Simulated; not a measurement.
# Si_Mg (site 2) (+1) in a 80-atom cell of CaMg3Si4O12 (C2)

One charge state (+1) of a antisite in CaMg3Si4O12 (C2), run in a cell of 80 host atoms with 1 Mg taken out and 1 Si put in.

Method: plane-wave PAW DFT, PBEsol; relaxation and single points of a defect supercell at fixed charge in a uniform background.

### 1. Starting point

The cell holds 80 atoms: 4 Ca, 11 Mg, 17 Si and 48 O. Its edges and angles: a = 10.321 Å, b = 9.607 Å, c = 13.176 Å, α = 51.0°, β = 61.9°, γ = 82.7°. It derives from CaMg3Si4O12 (space group C2). Nearest the centre at fractional (0.372, 0.628, 0.372): Si13 at 0.00 Å, O43 at 2.02 Å, O46 at 2.02 Å, O50 at 2.03 Å, O55 at 2.03 Å, O77 at 2.97 Å, O73 at 2.97 Å, O65 at 2.99 Å. The cell carries charge +1.

Screening for the image-charge correction: ε∞ = principal values (2.94, 2.96, 3.04), ε0 = principal values (7.02, 8.02, 8.51), computed on the host (DFPT, PBEsol).

The cell's shortest repeat is 9.6 Å.

The total moment is held at 1 μB.

### 2. Geometry, PBEsol

Each atom starts 0.05 Å or so off its site in a random direction: a symmetric start keeps its symmetry, and would miss off-centre moves and Jahn–Teller distortions. Forces are taken at one point at (¼, ¼, ¼). The cell holds 1 electron fewer than the neutral one, with a uniform background that keeps it neutral on the whole. The electron count is odd, so at least one spin is unpaired; this run locks the moment at 1 μB.

Input file qp1_M1.relax/input.yaml:

```yaml
crystal:
  lattice:
    - [-1.56522574, 8.88673613, 5.01060885]
    - [8.16220748, 0.0, 5.06687067]
    - [9.72743322, 8.88673613, 0.05626182]
  atoms:
    - { symbol: Ca, position: [0.40057932, 0.09942068, 0.40057932] }
    - { symbol: Ca, position: [0.40057932, 0.09942068, 0.90057932] }
    - { symbol: Ca, position: [0.90057932, 0.59942068, 0.40057932] }
    - { symbol: Ca, position: [0.90057932, 0.59942068, 0.90057932] }
    - { symbol: Mg, position: [0.20434025, 0.29565975, 0.20434025] }
    - { symbol: Mg, position: [0.20434025, 0.29565975, 0.70434025] }
    - { symbol: Mg, position: [0.70434025, 0.79565975, 0.20434025] }
    - { symbol: Mg, position: [0.70434025, 0.79565975, 0.70434025] }
    - { symbol: Mg, position: [0.04814516, 0.95185484, 0.04814516] }
    - { symbol: Mg, position: [0.04814516, 0.95185484, 0.54814516] }
    - { symbol: Mg, position: [0.54814516, 0.45185484, 0.04814516] }
    - { symbol: Mg, position: [0.54814516, 0.45185484, 0.54814516] }
    - { symbol: Si, position: [0.37229638, 0.62770362, 0.37229638] }
    - { symbol: Mg, position: [0.37229638, 0.62770362, 0.87229638] }
    - { symbol: Mg, position: [0.87229638, 0.12770362, 0.37229638] }
    - { symbol: Mg, position: [0.87229638, 0.12770362, 0.87229638] }
    - { symbol: Si, position: [0.14703778, 0.34875196, 0.44414835] }
    - { symbol: Si, position: [0.14703778, 0.34875196, 0.94414835] }
    - { symbol: Si, position: [0.64703778, 0.84875196, 0.44414835] }
    - { symbol: Si, position: [0.64703778, 0.84875196, 0.94414835] }
    - { symbol: Si, position: [0.44414835, 0.06006191, 0.14703778] }
    - { symbol: Si, position: [0.44414835, 0.06006191, 0.64703778] }
    - { symbol: Si, position: [0.94414835, 0.56006191, 0.14703778] }
    - { symbol: Si, position: [0.94414835, 0.56006191, 0.64703778] }
    - { symbol: Si, position: [0.10340743, 0.90791398, 0.30247224] }
    - { symbol: Si, position: [0.10340743, 0.90791398, 0.80247224] }
    - { symbol: Si, position: [0.60340743, 0.40791398, 0.30247224] }
    - { symbol: Si, position: [0.60340743, 0.40791398, 0.80247224] }
    - { symbol: Si, position: [0.30247224, 0.68620635, 0.10340743] }
    - { symbol: Si, position: [0.30247224, 0.68620635, 0.60340743] }
    - { symbol: Si, position: [0.80247224, 0.18620635, 0.10340743] }
    - { symbol: Si, position: [0.80247224, 0.18620635, 0.60340743] }
    - { symbol: O, position: [0.18391684, 0.2127018, 0.4063647] }
    - { symbol: O, position: [0.18391684, 0.2127018, 0.9063647] }
    - { symbol: O, position: [0.68391684, 0.7127018, 0.4063647] }
    - { symbol: O, position: [0.68391684, 0.7127018, 0.9063647] }
    - { symbol: O, position: [0.4063647, 0.19701666, 0.18391684] }
    - { symbol: O, position: [0.4063647, 0.19701666, 0.68391684] }
    - { symbol: O, position: [0.9063647, 0.69701666, 0.18391684] }
    - { symbol: O, position: [0.9063647, 0.69701666, 0.68391684] }
    - { symbol: O, position: [0.06554872, 0.04019463, 0.3446763] }
    - { symbol: O, position: [0.06554872, 0.04019463, 0.8446763] }
    - { symbol: O, position: [0.56554872, 0.54019463, 0.3446763] }
    - { symbol: O, position: [0.56554872, 0.54019463, 0.8446763] }
    - { symbol: O, position: [0.3446763, 0.54958035, 0.06554872] }
    - { symbol: O, position: [0.3446763, 0.54958035, 0.56554872] }
    - { symbol: O, position: [0.8446763, 0.04958035, 0.06554872] }
    - { symbol: O, position: [0.8446763, 0.04958035, 0.56554872] }
    - { symbol: O, position: [0.23958827, 0.37304052, 0.00408905] }
    - { symbol: O, position: [0.23958827, 0.37304052, 0.50408905] }
    - { symbol: O, position: [0.73958827, 0.87304052, 0.00408905] }
    - { symbol: O, position: [0.73958827, 0.87304052, 0.50408905] }
    - { symbol: O, position: [0.00408905, 0.38328216, 0.23958827] }
    - { symbol: O, position: [0.00408905, 0.38328216, 0.73958827] }
    - { symbol: O, position: [0.50408905, 0.88328216, 0.23958827] }
    - { symbol: O, position: [0.50408905, 0.88328216, 0.73958827] }
    - { symbol: O, position: [0.01344268, 0.90595329, 0.23249688] }
    - { symbol: O, position: [0.01344268, 0.90595329, 0.73249688] }
    - { symbol: O, position: [0.51344268, 0.40595329, 0.23249688] }
    - { symbol: O, position: [0.51344268, 0.40595329, 0.73249688] }
    - { symbol: O, position: [0.23249688, 0.84810715, 0.01344268] }
    - { symbol: O, position: [0.23249688, 0.84810715, 0.51344268] }
    - { symbol: O, position: [0.73249688, 0.34810715, 0.01344268] }
    - { symbol: O, position: [0.73249688, 0.34810715, 0.51344268] }
    - { symbol: O, position: [0.45978569, 0.79368823, 0.05974129] }
    - { symbol: O, position: [0.45978569, 0.79368823, 0.55974129] }
    - { symbol: O, position: [0.95978569, 0.29368823, 0.05974129] }
    - { symbol: O, position: [0.95978569, 0.29368823, 0.55974129] }
    - { symbol: O, position: [0.05974129, 0.68678478, 0.45978569] }
    - { symbol: O, position: [0.05974129, 0.68678478, 0.95978569] }
    - { symbol: O, position: [0.55974129, 0.18678478, 0.45978569] }
    - { symbol: O, position: [0.55974129, 0.18678478, 0.95978569] }
    - { symbol: O, position: [0.28693546, 0.96796815, 0.1809872] }
    - { symbol: O, position: [0.28693546, 0.96796815, 0.6809872] }
    - { symbol: O, position: [0.78693546, 0.46796815, 0.1809872] }
    - { symbol: O, position: [0.78693546, 0.46796815, 0.6809872] }
    - { symbol: O, position: [0.1809872, 0.56410919, 0.28693546] }
    - { symbol: O, position: [0.1809872, 0.56410919, 0.78693546] }
    - { symbol: O, position: [0.6809872, 0.06410919, 0.28693546] }
    - { symbol: O, position: [0.6809872, 0.06410919, 0.78693546] }
  host:
    repeats: [1, 1, 1]
    atoms:
      - { symbol: Ca, position: [0.40057932, 0.09942068, 0.40057932] }
      - { symbol: Ca, position: [0.40057932, 0.09942068, 0.90057932] }
      # ... 78 more atoms of the perfect host
total_charge: 1
basis:
  ecutwfc: 420
  xc_grid: 2
hamiltonian:
  xc: pbesol
kpoints:
  mp_grid: { grid: [1, 1, 1], shift: [0.25, 0.25, 0.25] }
magnetization:
  spin_polarized: true
  initial_magnetization: 1
  spin_locking: { lock_magnetization: hard }
scf:
  occupations: { method: fixed }
  max_iter: 60
output:
  forces: true
  charged_corrections:
    epsilon: [[2.95, 0.0, 0.03], [0.0, 2.96, 0.0], [0.03, 0.0, 3.03]]
    static_epsilon: [[8.32, 0.0, -0.49], [0.0, 8.02, 0.0], [-0.49, 0.0, 7.21]]
    defect_position: [0.372296, 0.627704, 0.372296]
relax:
  f_tol: 0.02
  max_steps: 80
  random_displacement: { amplitude: 0.05, seed: 1192 }
checkpoint:
  write: "../qp1_M1.relax.run"
  compress: false
  write_wavefunctions: true
  write_every: 100000
```

Started as:

```bash
$ dft run input.yaml --threads 4 --pin off --max-ram 7536MiB --backend cpu --events-out ev --progress --plain --runs-dir out
```

Numbers of over 12 decimals in the logs are rounded to 6 here.

The log of the run:

```text
[... repeated set-up lines and file paths are left out, and long positions are rounded to six places ...]
Engine: dft, aarch64-unknown-linux-gnu
Pseudopotentials: kind: paw
Pseudopotential: Ca, paw, valence charge 10, recommended cutoff 420 eV (normal), Ca.paw
Pseudopotential: Mg, paw, valence charge 10, recommended cutoff 420 eV (normal), Mg.paw
Pseudopotential: Si, paw, valence charge 4, recommended cutoff 420 eV (normal), Si.paw
Pseudopotential: O, paw, valence charge 6, recommended cutoff 420 eV (normal), O.paw
Functional definition: PBEsol
  exchange = pbesol_x
  correlation = pbesol_c
Crystal: 80 atoms, lattice volume = 867.851 Å³
Basis set: ecut = 420 eV, 16945 PW (Γ), exchange–correlation on 144×144×180 points (8 copies of the dense FFT grid, shifted against one another)
Bands: 333, of which v1, the nominal top of the filled ones, is band 253 counted from 1 (252 counted from 0)
Symmetry: 1 space group operations
k-points: 1
Non-local potential: Ca, projectors of the file, l = 0: 3, l = 1: 2, l = 2: 2
Non-local potential: Mg, projectors of the file, l = 0: 3, l = 1: 2, l = 2: 1
Non-local potential: Si, projectors of the file, l = 0: 2, l = 1: 2, l = 2: 2
Non-local potential: O, projectors of the file, l = 0: 2, l = 1: 2, l = 2: 1
PAW form: soft (Blöchl's): semilocal exchange-correlation on the pseudo side does not see the compensation charge
PAW frozen core: Ca, regenerated for the run's functional, and the local potential with it (the file was generated under x = pbe(κ = 0.804, μ = 0.219515), c = pbe(β = 0.066725))
PAW frozen core: Mg, regenerated for the run's functional, and the local potential with it (the file was generated under x = pbe(κ = 0.804, μ = 0.219515), c = pbe(β = 0.066725))
PAW frozen core: Si, regenerated for the run's functional, and the local potential with it (the file was generated under x = pbe(κ = 0.804, μ = 0.219515), c = pbe(β = 0.066725))
PAW frozen core: O, regenerated for the run's functional, and the local potential with it (the file was generated under x = pbe(κ = 0.804, μ = 0.219515), c = pbe(β = 0.066725))
PAW one-centre angular grid: Ca, 110 points (default); XC on 64 Gauss nodes
PAW one-centre angular grid: Mg, 110 points (default); XC on 64 Gauss nodes
PAW one-centre angular grid: Si, 110 points (default); XC on 64 Gauss nodes
PAW one-centre angular grid: O, 110 points (default); XC on 64 Gauss nodes
Initial density: superposition of atomic densities (chi_scale 0.1, normalization cell, long waves kept (reshape's long-wave potential 0.27 eV rms))
Starting moments: Σ|m| = 1 μB on 80 of 80 sites
Initial wavefunctions: pseudopotential atomic-orbital guess
Functional: x = pbesol(κ = 0.804, μ = 0.123457), c = pbesol(β = 0.046)
SCF iter   1: F=—  HF=-65846.141568 eV  |F-HF|=—  |Δ(HF+E_count)|=         —  Δρ=5.19e-2 (↑5.19e-2 ↓5.02e-2)  dr2=1.39e2  dr2_m=3.35e-1  M=1.000 μB ∫|m|=1.035 μB  β_m=0.30  ethr=3.10e-3  ⟨swp⟩=11.0  Hψ=2881  notcnv=0  defer=154
preconditioner: auto → Resta (q_TF=auto, 2.493 Å⁻¹)  ε∞=3.3  [insulator: Δε(μ)=0.124 eV  Ē_g=16.154 eV  n_scr=216 (ndim 8)  ℏωp=24.7 eV  f_vac=0.000  ε∞_Penn≈3.3]
spin=Collinear: Resta preconditioning applied to the charge; magnetization (m = ρ↑ − ρ↓) channel mixes plain (no charge-response kernel on spin).
SCF iter   2: F=—  HF=-65820.212816 eV  |F-HF|=—  |Δ(HF+E_count)|=    2.59e1  Δρ=3.09e-2 (↑2.97e-2 ↓3.09e-2)  dr2=4.45e1  dr2_m=1.78e-1  M=1.000 μB ∫|m|=1.036 μB  β_m=0.46  ethr=3.10e-3  ⟨swp⟩=4.0  Hψ=1547  notcnv=0  defer=156
SCF iter   3: F=—  HF=-65807.849109 eV  |F-HF|=—  |Δ(HF+E_count)|=    1.24e1  Δρ=1.26e-2 (↑1.25e-2 ↓1.26e-2)  dr2=6.56e0  dr2_m=1.30e-2  M=1.000 μB ∫|m|=1.047 μB  β_m=0.54  ethr=3.10e-3  ⟨swp⟩=5.5  Hψ=1199  notcnv=0  defer=156
SCF iter   4: F=—  HF=-65806.191396 eV  |F-HF|=—  |Δ(HF+E_count)|=    1.66e0  Δρ=4.33e-3 (↑4.33e-3 ↓3.89e-3)  dr2=7.38e-1  dr2_m=6.24e-3  M=1.000 μB ∫|m|=1.062 μB  β_m=0.62  ethr=1.30e-3  ⟨swp⟩=4.0  Hψ=1147  notcnv=0  defer=155
SCF iter   5: F=—  HF=-65806.074920 eV  |F-HF|=—  |Δ(HF+E_count)|=   1.16e-1  Δρ=1.94e-3 (↑1.94e-3 ↓1.66e-3)  dr2=1.09e-1  dr2_m=2.51e-3  M=1.000 μB ∫|m|=1.060 μB  β_m=0.67  ethr=1.46e-4  ⟨swp⟩=4.0  Hψ=1116  notcnv=0  defer=157
SCF iter   6: F=—  HF=-65806.071646 eV  |F-HF|=—  |Δ(HF+E_count)|=   3.27e-3  Δρ=7.51e-4 (↑7.51e-4 ↓7.18e-4)  dr2=1.66e-2  dr2_m=3.58e-4  M=1.000 μB ∫|m|=1.054 μB  β_m=0.68  ethr=2.16e-5  ⟨swp⟩=3.5  Hψ=927  notcnv=0  defer=157
SCF iter   7: F=—  HF=-65806.072253 eV  |F-HF|=—  |Δ(HF+E_count)|=   6.07e-4  Δρ=2.76e-4 (↑2.76e-4 ↓2.67e-4)  dr2=2.26e-3  dr2_m=3.08e-5  M=1.000 μB ∫|m|=1.052 μB  β_m=0.71  ethr=3.29e-6  ⟨swp⟩=3.0  Hψ=1027  notcnv=0  defer=157
SCF iter   8: F=—  HF=-65806.072720 eV  |F-HF|=—  |Δ(HF+E_count)|=   4.67e-4  Δρ=8.82e-5 (↑8.77e-5 ↓8.82e-5)  dr2=2.36e-4  dr2_m=1.96e-6  M=1.000 μB ∫|m|=1.051 μB  β_m=0.73  ethr=4.48e-7  ⟨swp⟩=2.0  Hψ=1079  notcnv=0  defer=157
SCF iter   9: F=—  HF=-65806.072745 eV  |F-HF|=—  |Δ(HF+E_count)|=   2.56e-5  Δρ=3.80e-5 (↑3.80e-5 ↓3.61e-5)  dr2=4.38e-5  dr2_m=2.95e-7  M=1.000 μB ∫|m|=1.051 μB  β_m=0.68  ethr=4.67e-8  ⟨swp⟩=2.0  Hψ=934  notcnv=0  defer=157
SCF iter  10: F=-65806.072744 eV  HF=-65806.072743 eV  |F-HF|=4.12e-7  |Δ(HF+E_count)|=   2.02e-6  Δρ=9.34e-6 (↑9.34e-6 ↓9.34e-6)  dr2=2.49e-6  dr2_m=1.39e-8  M=1.000 μB ∫|m|=1.051 μB  ethr=1.98e-9  ⟨swp⟩=4.0  Hψ=2071  notcnv=0
SCF 1 converged in 10 iterations: F = -65806.072744 eV  dr2 = 2.49e-6
  greatest PAW one-centre occupation: 1.000 electrons in one spin orbital (limit 2), on the Mg atom at site 8 (counted from 0), in its partial waves of l = 0
relax step   1: F+E_penalty+E_count = -65806.07274373 eV  Δ(F+E_penalty+E_count) = +0.000e0 eV  max|allowed force component| = 6.035e0 eV/Å  Δτ_max = 0.0000 Å  (10 SCF iters, dr2 threshold 1.00e-5 eV, accepted)
[... the SCF cycles and remarks between the steps are left out from here to the last step ...]
relax step   2: F+E_penalty+E_count = -65808.16916753 eV  Δ(F+E_penalty+E_count) = -2.096e0 eV  max|allowed force component| = 3.655e0 eV/Å  Δτ_max = 0.1083 Å  (6 SCF iters, dr2 threshold 1.00e-4 eV, accepted)
relax step   3: F+E_penalty+E_count = -65809.64825985 eV  Δ(F+E_penalty+E_count) = -1.479e0 eV  max|allowed force component| = 1.199e0 eV/Å  Δτ_max = 0.2000 Å  (6 SCF iters, dr2 threshold 1.00e-4 eV, accepted)
relax step   4: F+E_penalty+E_count = -65809.81709228 eV  Δ(F+E_penalty+E_count) = -1.688e-1 eV  max|allowed force component| = 3.117e-1 eV/Å  Δτ_max = 0.0990 Å  (5 SCF iters, dr2 threshold 1.00e-4 eV, accepted)
relax step   5: F+E_penalty+E_count = -65809.84445769 eV  Δ(F+E_penalty+E_count) = -2.737e-2 eV  max|allowed force component| = 7.554e-2 eV/Å  Δτ_max = 0.0735 Å  (6 SCF iters, dr2 threshold 6.56e-6 eV, accepted)
relax step   6: F+E_penalty+E_count = -65809.84731944 eV  Δ(F+E_penalty+E_count) = -2.862e-3 eV  max|allowed force component| = 2.873e-2 eV/Å  Δτ_max = 0.0171 Å  (7 SCF iters, accepted)
SCF iter   1: F=—  HF=-65809.847739 eV  |F-HF|=—  |Δ(HF+E_count)|=         —  Δρ=1.79e-4 (↑1.75e-4 ↓1.79e-4)  dr2=6.30e-4  dr2_m=7.94e-7  M=1.000 μB ∫|m|=1.041 μB  β_m=0.30  ethr=2.05e-6  ⟨swp⟩=4.0  Hψ=1229  notcnv=0  defer=157
SCF iter   2: F=—  HF=-65809.847666 eV  |F-HF|=—  |Δ(HF+E_count)|=   7.28e-5  Δρ=1.28e-4 (↑1.25e-4 ↓1.28e-4)  dr2=3.29e-4  dr2_m=4.30e-7  M=1.000 μB ∫|m|=1.041 μB  β_m=0.65  ethr=1.25e-7  ⟨swp⟩=1.0  Hψ=682  notcnv=0  defer=157
SCF iter   3: F=—  HF=-65809.847592 eV  |F-HF|=—  |Δ(HF+E_count)|=   7.39e-5  Δρ=2.71e-5 (↑2.71e-5 ↓2.70e-5)  dr2=1.68e-5  dr2_m=3.95e-9  M=1.000 μB ∫|m|=1.041 μB  β_m=0.59  ethr=6.51e-8  ⟨swp⟩=2.0  Hψ=984  notcnv=0  defer=152
SCF iter   4: F=—  HF=-65809.847740 eV  |F-HF|=—  |Δ(HF+E_count)|=   1.48e-4  Δρ=8.93e-6 (↑8.91e-6 ↓8.93e-6)  dr2=1.46e-6  dr2_m=6.33e-10  M=1.000 μB ∫|m|=1.041 μB  β_m=0.79  ethr=3.32e-9  ⟨swp⟩=2.0  Hψ=852  notcnv=0  defer=152
SCF iter   5: F=—  HF=-65809.847741 eV  |F-HF|=—  |Δ(HF+E_count)|=   3.04e-7  Δρ=3.32e-6 (↑3.32e-6 ↓3.31e-6)  dr2=2.58e-7  dr2_m=5.34e-11  M=1.000 μB ∫|m|=1.041 μB  β_m=0.72  ethr=2.89e-10  ⟨swp⟩=2.0  Hψ=921  notcnv=0  defer=152
SCF iter   6: F=-65809.847740 eV  HF=-65809.847740 eV  |F-HF|=8.02e-9  |Δ(HF+E_count)|=   4.09e-8  Δρ=1.25e-6 (↑1.25e-6 ↓1.24e-6)  dr2=3.01e-8  dr2_m=2.09e-11  M=1.000 μB ∫|m|=1.041 μB  ethr=1.98e-11  ⟨swp⟩=4.0  Hψ=1664  notcnv=0
SCF 7 converged in 6 iterations: F = -65809.847740 eV  dr2 = 3.01e-8
relax step   7: F+E_penalty+E_count = -65809.84774047 eV  Δ(F+E_penalty+E_count) = -4.210e-4 eV  max|allowed force component| = 6.962e-3 eV/Å  Δτ_max = 0.0069 Å  (6 SCF iters, accepted)
NSCF: frozen V_eff on 1 k-points
the band table was solved once a step of the walk had ended and its energy, with any forces and stress, was formed, with the checks that follow a solve (3113 applications of the Hamiltonian). They found nothing against the state; [...]
SCF converged after 6 iterations
Stability checked in part: among states of this total moment the steps that led to this state did not find it unstable. No probe was made; neither looks for a lower state of another moment (fixed_total_moment; see scf.lower_state_search)
Magnetization: 1.0000 μB (253.0000 up, 252.0000 down)
Absolute magnetization: 1.0433 μB (∫|ρ↑−ρ↓|, with the PAW one-centre terms)
Spin contamination: 0.0021 ħ² per cell (⟨S²⟩ above its minimum at these occupations)
Per-site moments (μB) at R_I (Å): [(4.0703303609772034e-5, 0.938790), (0.00017139, 0.936557), (0.000158041, 0.936260), [... 77 left out ...]
Free energy (F): -65809.847740 eV
Harris-Foulkes:  -65809.847740 eV  (|F-HF|=8.02e-9)
Internal energy: -65809.847740 eV  (E = F + TS)
E sigma→0 (E₀):  -65809.847740 eV
Fermi energy:    8.110891 (↑ 8.110891, ↓ 5.712804) eV
--- Per-component energies (eV) ---
  E_band       = -4477.431756
  E_kinetic    = 11242.923961
  E_local      = -38612.237036  (includes V_loc(G=0)·N_el)
  E_nonlocal   = 4038.529872
  E_hartree    = 13817.251204
  E_xc         = -5334.805385
  E_vxc        = -6440.808369  (∫ρ·V_xc dr)
  E_paw        = -22263.912403  (= ΣΔE_a)
  E_vpaw       = -2340.465298  (= ΣTr[D̂ρ^β])
  E_aug_tail   = 0.121206  (compensation charges beyond the density's cutoff)
  E_ewald      = -28701.072173
  E_core_change = 3.353013  (= ΣΔE_core)
  E_smearing   = -0.000000  (= −TS)
  E_closure    = 0.000000  (closes the sum)
  E_deformation_potential = 15.495299  (in the stress; not in F)
  Σ components = -65809.847740   (vs F -65809.847740, Δ=0.00e0)
--- Forces (eV/Å), atoms counted from 1 ---
  atom   1  Ca     0.00078297    -0.00120533    -0.00045671
  atom   2  Ca     0.00150307    -0.00252846    -0.00419530
  [... 3 atoms left out ...]
  atom   6  Mg     0.00006453    -0.00066188     0.00025311
  [... 6 atoms left out ...]
  atom  13  Si     0.00075898    -0.00192988    -0.00215020
  [... 29 atoms left out ...]
  atom  43  O      0.00091253     0.00257489    -0.00191581
  [... 2 atoms left out ...]
  atom  46  O     -0.00140891     0.00057567     0.00032750
  [... 3 atoms left out ...]
  atom  50  O      0.00154789     0.00168484    -0.00166704
  [... 4 atoms left out ...]
  atom  55  O     -0.00161399     0.00116999     0.00201377
  [... 9 atoms left out ...]
  atom  65  O      0.00082861     0.00141447    -0.00116195
  [... 3 atoms left out ...]
  atom  69  O      0.00143414     0.00061978    -0.00080268
  [... 3 atoms left out ...]
  atom  73  O      0.00053253     0.00111539     0.00089783
  [... 3 atoms left out ...]
  atom  77  O     -0.00142649    -0.00088320     0.00182291
  [... 3 atoms left out ...]
  max |Σ_I F_I| component: 7.27e-5 eV/Å
--- Charged-cell corrections in eV (Makov–Payne, q = +1.000 e, ε = [[8.320, 0.000, -0.490], [0.000, 8.020, 0.000], [-0.490, 0.000, 7.210]]) ---
  F (periodic)     = -65809.847740  (uncorrected; the corrections below are reported, never added to it)
  E_corr1          = +0.277402  (monopole, q²α_M/2ε̄L, of the cell on which ε is isotropic)
  F Makov-Payne    = -65809.570339  (F + E_corr1; no measured alignment; for a localised charge, not one spread in a band: unchecked)
  no potential alignment in this run, which stands beside a crystal: run the host's input off dft write-host-input, and read the two finished runs by dft place-levels (neither reads a slab, a wire or a sheet, whose cell leaves a vacuum)
--- Band table (eV) ---
  k-point 0 ↑: bands = ["-66.8560", "-66.7282", "-66.7267", "-66.1716", [... 325 left out ...] "16.8271", "16.8598", "16.9299", "16.9963"]
  k-point 0 ↓: bands = ["-66.8560", "-66.7282", "-66.7267", "-66.1714", [... 325 left out ...] "16.8378", "16.8741", "16.9448", "17.0074"]
--- Relaxed structure (7 steps of the walk, 7 accepted, 0 SCFs on fresh bases) ---
  F+E_penalty+E_count = -65809.84774047 eV   max|allowed force component| = 6.962e-3 eV/Å
  atoms:
    - { symbol: Ca, position: [0.401425, 0.099392, 0.400762] }
    - { symbol: Ca, position: [0.396861, 0.094853, 0.906954] }
    [... 3 atoms left out ...]
    - { symbol: Mg, position: [0.201551, 0.290101, 0.711175] }
    [... 6 atoms left out ...]
    - { symbol: Si, position: [0.381218, 0.619566, 0.380630] }
    [... 29 atoms left out ...]
    - { symbol: O, position: [0.549358, 0.544350, 0.347813] }
    [... 2 atoms left out ...]
    - { symbol: O, position: [0.348237, 0.559355, 0.548834] }
    [... 3 atoms left out ...]
    - { symbol: O, position: [0.254874, 0.392799, 0.491509] }
    [... 4 atoms left out ...]
    - { symbol: O, position: [0.492175, 0.861744, 0.254256] }
    [... 9 atoms left out ...]
    - { symbol: O, position: [0.460593, 0.801878, 0.050128] }
    [... 3 atoms left out ...]
    - { symbol: O, position: [0.050754, 0.688352, 0.460002] }
    [... 3 atoms left out ...]
    - { symbol: O, position: [0.283881, 0.972983, 0.177903] }
    [... 3 atoms left out ...]
    - { symbol: O, position: [0.178477, 0.566181, 0.283246] }
    [... 3 atoms left out ...]
```

Wall time 3.5 min (4 threads of Arm Neoverse V1, shared host); peak memory 3.3 GiB; 14 min of CPU time.

(Continued in part 2 of 2.)

[Logs are printed without paths, hosts, clocks, repeated set-up lines and the standing remarks that a program may print on its own settings, such as how far it seeks lower states.]

[Hosts, paths, dates, database ids (printed as entryN), source tags and the programs' standing remarks are cut or masked in the printed files.]

[A defect's name tells the site on which it was built; relaxed atoms can leave that site.]

[For some hosts the program warned that the k-mesh of the response run may be too coarse for force constants and the static dielectric constant; such warnings are not shown here.]
